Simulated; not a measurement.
# SrFeO3: parallel and opposed starts

Wanted: the moments of SrFeO3 and the energy of each order that was tried.

Method: PBE with U = 4.5 eV on Fe d; plane-wave spin-polarised DFT, collinear, PAW, self-consistent single point; PAW set soft_1.

**What experiment says.**

“Neutron diffraction study of spin and charge ordering in SrFeO(3-delta)” (2012, arxiv:1207.0921) reports for SrFeO3, cubic perovskite, by single-crystal neutron diffraction (floating-zone crystal annealed at 5 kbar oxygen, 2 K): moment (ordered Fe4+ moment in helical phase I) 2.96 ± 0.012 μB.

This is a report of a sequence of runs, with most program output left out.

## 1. Set-up

The structure is cubic, space group Pm-3m (No. 221). Conventional cell: a = 3.829 Å, b = 3.829 Å, c = 3.829 Å, α = 90.00°, β = 90.00°, γ = 90.00°. Nearest to Sr lie 12 O at 2.71 Å. Nearest to Fe lie 6 O at 1.91 Å. O has 2 Fe at 1.91 Å and 4 Sr at 2.71 Å nearest. Farther neighbours and most contacts between anions are not listed.

## 2. Start 1: ferro +

A self-consistent run from these starting moments shows which magnetic state they lead to.

All moments start parallel, the simplest order.

Contents of input.yaml:

```yaml
crystal:
  lattice:
    - [3.8288137933, 0.0, 0.0]
    - [0.0, 3.8288137933, 0.0]
    - [0.0, 0.0, 3.8288137933]
  atoms:
    - { symbol: Sr, position: [0.0, 0.0, 0.0] }
    - { symbol: Fe, position: [0.5, 0.5, 0.5], spin: 4.0 }
    - { symbol: O, position: [0.0, 0.5, 0.5] }
    - { symbol: O, position: [0.5, 0.0, 0.5] }
    - { symbol: O, position: [0.5, 0.5, 0.0] }
magnetization:
  spin_polarized: true
kpoints:
  mp_grid: { grid: [6, 6, 6] }
hamiltonian:
  xc: pbe
  hubbard:
    sites: [{ species: Fe, l: d, u_eff: 4.5 }]
    projectors: ortho-atomic
  pseudopotentials: { kind: paw, paw: { folder: soft_1 } }
scf:
  occupations: { method: fermi_dirac, width: 0.05 }
checkpoint:
  write: ground.run
  compress: false
  write_wavefunctions: false
  write_every: 100000
```

Run with:

```
$ dft run input.yaml --threads 4 --pin off --max-ram 8192MiB --backend cpu --events-out ev --progress --plain --runs-dir out
```

The job ended after 2.2 s (4 threads of Intel Xeon 6975P-C (Granite Rapids), shared host; peak memory 0.4 GiB).

Site moment by atom:

| atom | site moment (μB) |
| --- | --- |
| Sr1 | 0.01 |
| Fe2 | 3.43 |
| O3 | 0.08 |
| O4 | 0.08 |
| O5 | 0.08 |

The run ends ferromagnetic, with moments up to 3.43 μB.

## 3. Start 2: antiferro q=(0,1/2,1/2) +−

Wavevectors q are in fractions of the reciprocal vectors of the first cell as typed.

Opposed moments come next; the k mesh has the same density, so that energies compare.

To compare like with like, the orbital state of the lowest run so far is carried over.

This order needs a doubled cell of 10 atoms.

Contents of input.yaml:

```yaml
crystal:
  lattice:
    - [3.8288137933, 0.0, 0.0]
    - [0.0, 7.6576275866, 0.0]
    - [0.0, 3.8288137933, 3.8288137933]
  atoms:
    - { symbol: Sr, position: [0.0, 0.0, 0.0] }
    - { symbol: Sr, position: [0.0, 0.5, 0.0] }
    - { symbol: Fe, position: [0.5, 0.0, 0.5], spin: 4.0 }
    - { symbol: Fe, position: [0.5, 0.5, 0.5], spin: -4.0 }
    - { symbol: O, position: [0.0, 0.0, 0.5] }
    - { symbol: O, position: [0.0, 0.5, 0.5] }
    - { symbol: O, position: [0.5, 0.75, 0.5] }
    - { symbol: O, position: [0.5, 0.25, 0.5] }
    - { symbol: O, position: [0.5, 0.25, 0.0] }
    - { symbol: O, position: [0.5, 0.75, 0.0] }
magnetization:
  spin_polarized: true
kpoints:
  mp_grid: { grid: [6, 3, 6] }
hamiltonian:
  xc: pbe
  hubbard:
    occupation_matrices:
      a1_more:
        matrix:
          - [0.888, 0.0, 0.0, 0.0, 0.0]
          - [0.0, 0.9974, 0.0, 0.0, 0.0]
          - [0.0, 0.0, 0.9974, 0.0, 0.0]
          - [0.0, 0.0, 0.0, 0.888, 0.0]
          - [0.0, 0.0, 0.0, 0.0, 0.9974]
      a1_less:
        matrix:
          - [0.3187, 0.0, 0.0, 0.0, 0.0]
          - [0.0, 0.1779, 0.0, 0.0, 0.0]
          - [0.0, 0.0, 0.1779, 0.0, 0.0]
          - [0.0, 0.0, 0.0, 0.3187, 0.0]
          - [0.0, 0.0, 0.0, 0.0, 0.1779]
    sites:
      - { site: 2, l: d, u_eff: 4.5, starting_ns: [{ spin: up, occupation_matrix: a1_more }, { spin: down, occupation_matrix: a1_less }] }
      - { site: 3, l: d, u_eff: 4.5, starting_ns: [{ spin: up, occupation_matrix: a1_less }, { spin: down, occupation_matrix: a1_more }] }
    projectors: ortho-atomic
  pseudopotentials: { kind: paw, paw: { folder: soft_1 } }
scf:
  occupations: { method: fermi_dirac, width: 0.05 }
  lower_state_search: "off"
checkpoint:
  write: ground.run
  compress: false
  write_wavefunctions: false
  write_every: 100000
```

Run time: 3.1 s. Hardware: 4 threads; peak memory 0.67 GiB; 11 s of CPU time.

Site moment by atom:

| atom | site moment (μB) |
| --- | --- |
| Sr1 | 0.00 |
| Sr2 | 0.00 |
| Fe3 | 3.32 |
| Fe4 | -3.32 |
| O5 | 0.06 |
| O6 | -0.06 |
| O7 | 0.00 |
| O8 | 0.00 |
| O9 | 0.00 |
| O10 | 0.00 |

The run ends antiferromagnetic, with moments up to 3.32 μB, 32.5 meV an atom above the first run in free energy.

## 4. Order 3, typed as antiferro q=(0,0,1/2) +−

To compare like with like, the orbital state of the lowest run so far is carried over.

The cell is doubled to 10 atoms to hold this order.

This run holds the same structure in another cell (b 7.658 → 3.829 Å, c 5.415 → 7.658 Å, α 45.0 → 90.0°).

input.yaml, the sections that differ from step 3:

```yaml
crystal:
  lattice:
    - [3.8288137933, 0.0, 0.0]
    - [0.0, 3.8288137933, 0.0]
    - [0.0, 0.0, 7.6576275866]
  atoms:
    - { symbol: Sr, position: [0.0, 0.0, 0.0] }
    - { symbol: Sr, position: [0.0, 0.0, 0.5] }
    - { symbol: Fe, position: [0.5, 0.5, 0.25], spin: 4.0 }
    - { symbol: Fe, position: [0.5, 0.5, 0.75], spin: -4.0 }
    - { symbol: O, position: [0.0, 0.5, 0.25] }
    - { symbol: O, position: [0.0, 0.5, 0.75] }
    - { symbol: O, position: [0.5, 0.0, 0.25] }
    - { symbol: O, position: [0.5, 0.0, 0.75] }
    - { symbol: O, position: [0.5, 0.5, 0.0] }
    - { symbol: O, position: [0.5, 0.5, 0.5] }
kpoints:
  mp_grid: { grid: [6, 6, 3] }
# magnetization, hamiltonian, scf, checkpoint: as in step 3
```

Run time: 2.9 s. Hardware: 4 threads; peak memory 0.62 GiB.

Site moment by atom:

| atom | site moment (μB) |
| --- | --- |
| Sr1 | 0.00 |
| Sr2 | 0.00 |
| Fe3 | 3.36 |
| Fe4 | -3.36 |
| O5 | 0.06 |
| O6 | -0.06 |
| O7 | 0.06 |
| O8 | -0.06 |
| O9 | 0.00 |
| O10 | 0.00 |

The run ends antiferromagnetic, with moments up to 3.36 μB, 14.9 meV an atom above the first run in free energy.

## 5. Order 4, typed as antiferro q=(1/2,1/2,1/2) +−

The shells start from the occupation matrices of the lowest run so far, in the hope that the orders share one orbital state.

The cell is doubled to 10 atoms to hold this order.

This run holds the same structure in another cell (a 3.829 → 7.658 Å, b 3.829 → 5.415 Å, c 7.658 → 5.415 Å, α 90.0 → 60.0°, β 90.0 → 45.0°, γ 90.0 → 45.0°).

input.yaml, the sections that differ from step 4:

```yaml
crystal:
  lattice:
    - [7.6576275866, 0.0, 0.0]
    - [3.8288137933, 3.8288137933, 0.0]
    - [3.8288137933, 0.0, 3.8288137933]
  atoms:
    - { symbol: Sr, position: [0.0, 0.0, 0.0] }
    - { symbol: Sr, position: [0.5, 0.0, 0.0] }
    - { symbol: Fe, position: [0.75, 0.5, 0.5], spin: 4.0 }
    - { symbol: Fe, position: [0.25, 0.5, 0.5], spin: -4.0 }
    - { symbol: O, position: [0.5, 0.5, 0.5] }
    - { symbol: O, position: [0.0, 0.5, 0.5] }
    - { symbol: O, position: [0.0, 0.0, 0.5] }
    - { symbol: O, position: [0.5, 0.0, 0.5] }
    - { symbol: O, position: [0.0, 0.5, 0.0] }
    - { symbol: O, position: [0.5, 0.5, 0.0] }
kpoints:
  mp_grid: { grid: [3, 6, 6] }
# magnetization, hamiltonian, scf, checkpoint: as in step 4
```

It took 2 s on 4 threads; peak memory 0.58 GiB.

The run ends antiferromagnetic, with moments up to 3.25 μB, 55.6 meV an atom above the first run in free energy.

## 6. Energies of the orders

Lowest of the starts tried; no proof of the ground state. Ranking, by row:

| typed order | final state | order kept | energy over the lowest (meV an atom) | energy (meV a magnetic atom) | largest moment (μB) | net moment (μB a cell) | atoms |
| --- | --- | --- | --- | --- | --- | --- | --- |
| ferro + | ferromagnetic | yes | 0 | 0 | 3.432 | 4.073 | 5 |
| antiferro q=(0,0,1/2) +- | antiferromagnetic | yes | 14.87 | 74.33 | 3.362 | 0 | 10 |
| antiferro q=(0,1/2,1/2) +- | antiferromagnetic | yes | 32.47 | 162.3 | 3.315 | 0 | 10 |
| antiferro q=(1/2,1/2,1/2) +- | antiferromagnetic | yes | 55.63 | 278.1 | 3.252 | 0 | 10 |

## 7. Check by the couplings

Couplings from a run on the lowest state (constrained moments), for some of the shells:

| pair | distance (Å) | mean J (meV) | range within the shell (meV) |
| --- | --- | --- | --- |
| Fe–Fe | 3.83 | 21.1 | 0 |
| Fe–Fe | 5.41 | -1.56 | 0 |
| Fe–Fe | 6.63 | 0.0607 | 0 |
| Fe–Fe | 7.66 | 0.704 | 0 |
| Fe–Fe | 8.56 | -0.0777 | 0 |
| Fe–Fe | 9.38 | 0.0127 | 0 |

With E = −Σ J e·e over ordered pairs, summed pair by pair out to 10.83 Å, the orders cost (meV a magnetic atom):

| typed order | self-consistent | from the couplings |
| --- | --- | --- |
| ferro + | 0.0 | 0.0 |
| antiferro q=(0,0,1/2) +- | 74.3 | 59.3 |
| antiferro q=(0,1/2,1/2) +- | 162.3 | 141.4 |
| antiferro q=(1/2,1/2,1/2) +- | 278.1 | 249.9 |

## 8. Summary of results

```json
{
  "lowest state found": "ferromagnetic (typed ferro +)",
  "largest site moment in that state": "3.43 μB",
  "net moment a cell in that state": "4.07 μB",
  "next state": "antiferromagnetic, 74.3 meV a magnetic atom higher"
}
```

Of the runs that finished, the ferromagnetic state from the start «ferro +» lies lowest, with moments up to 3.43 μB, 74 meV a magnetic atom below the next, an antiferromagnetic state. The moments on Fe change by no more than 6 % between the orders, so they keep their size. The couplings rank the orders as the self-consistent runs do; the largest miss is 28.2 meV, on an order at 278 meV.

Caveats: Only free energies at a smearing of 0.05 eV are compared; with states at the Fermi level the differences shift at zero width. Only the starts of this study were tried, which is no proof of the ground state: further patterns and wavevectors are not in the ranking. Computed site moments are spin alone, inside a sphere; measured ones hold the orbital part as well. The cell is a computed entry of a database, at its computed volume; whether it is the phase that this substance takes at low temperature was not checked, so the results belong to this structure alone. This state has no gap, for one spin at least. Whether the real crystal is a metal was not checked: correlation or a distortion that this level or cell lacks can open a gap in such compounds, and a U can create order in a metal.

Computed beside measured:

| quantity | measured | PBE with U = 4.5 eV on Fe d |
| --- | --- | --- |
| moment (Fe) (μB) | 2.96 | 3.43 (+15.9 %) |

Measured values from arxiv:1207.0921 (2012).

**Verdict.** The moment is off by +15.9 %. No cell relaxation is part of this session.

[Logs and program files are shortened in this print: banners, set-up blocks, solver, clock and traceback lines can be left out without a mark of their own.]

[Logs are printed without paths, hosts, clocks, repeated set-up lines and the standing remarks that a program may print on its own settings, such as how far it seeks lower states.]

[Hosts, paths, dates, database ids (printed as entryN), source tags and the programs' standing remarks are cut or masked in the printed files.]

[Where a cell is said to come from a database of computed structures, the database is the Materials Project.]
